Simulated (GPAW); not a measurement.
FeHO2 (P2_1), O K edge of atom 3, with 1 H at 1.00 Å, 1 H at 1.62 Å and 2 Fe at 2.01 Å (distorted tetrahedral, site symmetry 1). Method: GPAW, LDA + U (Fe 4 eV), full core hole (charged cell), 16-atom cell with 5.0 Å between holes, 3×3×3 k points, dipole transitions, Gaussian full width 0.9 eV up to 4 eV, rising linearly to 3.5 eV at 25 eV.

```
Fe O H
1.0
     3.05397    0.00000    0.00000
     0.00000    3.93189    0.00000
    -1.52635    0.00000    6.15132
Fe O H
2 4 2
Direct
  0.82306 0.25251 0.14514
  0.17694 0.75251 0.85486
  0.42932 0.25209 0.35896
  0.57068 0.75209 0.64104
  0.20823 0.25042 0.91600
  0.79177 0.75042 0.08400
  0.48230 0.05935 0.46552
  0.51770 0.55935 0.53448
```

Energy from the lowest empty level; a common scale on which the isotropic spectrum has a mean of 1 over the first 20 eV.

```csv
E (eV),curve 1,curve 2,curve 3
-2.0,0.00,0.00,0.00
-1.5,0.00,0.00,0.00
-1.0,0.00,0.00,0.00
-0.5,0.04,0.03,0.05
0.0,0.21,0.20,0.31
0.5,0.45,0.46,0.50
1.0,0.73,0.92,0.27
1.5,0.72,1.33,0.14
2.0,0.29,0.58,0.14
2.5,0.12,0.13,0.09
3.0,0.06,0.04,0.05
3.5,0.12,0.11,0.11
4.0,0.23,0.26,0.32
4.5,0.37,0.29,0.48
5.0,0.57,0.40,0.52
5.5,0.93,0.97,0.99
6.0,1.38,1.82,2.01
6.5,1.78,2.07,2.45
7.0,2.11,2.16,2.24
7.5,2.28,2.23,2.59
8.0,2.44,2.11,3.28
8.5,3.06,1.97,3.20
9.0,3.82,1.80,2.78
9.5,3.81,1.63,2.69
10.0,3.01,1.42,2.61
10.5,2.20,1.14,2.22
11.0,1.77,0.91,1.71
11.5,1.53,0.78,1.29
12.0,1.29,0.69,1.02
12.5,1.05,0.61,0.84
13.0,0.85,0.53,0.73
13.5,0.70,0.48,0.68
14.0,0.59,0.46,0.66
14.5,0.51,0.50,0.62
15.0,0.45,0.60,0.53
15.5,0.39,0.72,0.42
16.0,0.35,0.82,0.33
16.5,0.32,0.85,0.27
17.0,0.31,0.80,0.25
17.5,0.32,0.70,0.25
18.0,0.35,0.57,0.29
18.5,0.39,0.46,0.35
19.0,0.42,0.38,0.43
19.5,0.44,0.35,0.53
20.0,0.45,0.36,0.61
20.5,0.47,0.41,0.66
21.0,0.49,0.48,0.67
21.5,0.52,0.56,0.64
22.0,0.54,0.64,0.60
22.5,0.55,0.70,0.57
23.0,0.55,0.75,0.55
23.5,0.55,0.77,0.54
24.0,0.54,0.78,0.55
24.5,0.53,0.78,0.56
25.0,0.52,0.77,0.56
25.5,0.51,0.76,0.55
26.0,0.51,0.77,0.54
26.5,0.51,0.79,0.54
27.0,0.53,0.83,0.55
27.5,0.56,0.89,0.57
28.0,0.60,0.97,0.63
28.5,0.66,1.05,0.71
29.0,0.73,1.14,0.81
29.5,0.81,1.23,0.92
30.0,0.88,1.29,1.05
30.5,0.95,1.33,1.16
31.0,0.99,1.33,1.26
31.5,1.02,1.30,1.32
32.0,1.03,1.24,1.35
```

Q: The curves are for the electric vector along different Cartesian axes of the cell as given, averaged over the symmetry-equivalent atoms. Which is which?

Curve 1: along z, main maxima 1.3 eV (0.82) and 9.2 eV (3.94). Curve 2: along x, main maxima 1.4 eV (1.35), 7.4 eV (2.23) and 16.4 eV (0.85). Curve 3: along y, main maxima 0.4 eV (0.50), 6.5 eV (2.45), 8.2 eV (3.35) and 20.9 eV (0.67). A K edge sees empty p states; the first features are O p mixed into the empty d states of the Fe neighbours, and the broad ones above probably into the cations' higher empty bands. Each direction probes the empty orbitals that point along it. The hole lies in one spin channel, while the script sums the empty states of both and takes the lower zero; where the two channels are split, this blurs and shifts the curve. The crystal has 2 inequivalent O sites and not all are shown here, while a measurement adds them all.

What the underlying runs cost (GPAW, LDA+U, spin-polarised, FeHO2, cutoff 500 eV), all on 4 MPI ranks of Intel Xeon Platinum 8375C at 2.90GHz (Ice Lake), shared host:

| run | atoms | k-mesh | spectrum's k-mesh | empty bands | core hole | wall time |
| --- | --- | --- | --- | --- | --- | --- |
| SCF | 8 | 6×4×3 | – | – | – | 34 s |
| core-level spectrum | 16 | 3×3×2 | 3×3×3 | 111 | FCH | 2.2 min |

[Banner, clock and machine lines of the logs are left out without a mark of their own.]

[Logs are printed without paths, hosts, clocks, repeated set-up lines and the standing remarks that a program may print on its own settings, such as how far it seeks lower states.]

[Hosts, paths, dates, database ids (printed as entryN), source tags and the programs' standing remarks are cut or masked in the printed files.]

[Lists of maxima count a maximum above −3 eV only where it reaches 4 % of the highest in the window and stands out from its surroundings by 2 % of it (1.5 % where it reaches 55 %); shoulders and weaker maxima are passed over, and of the rest the first, up to two pre-edge ones and the few strongest are named.]
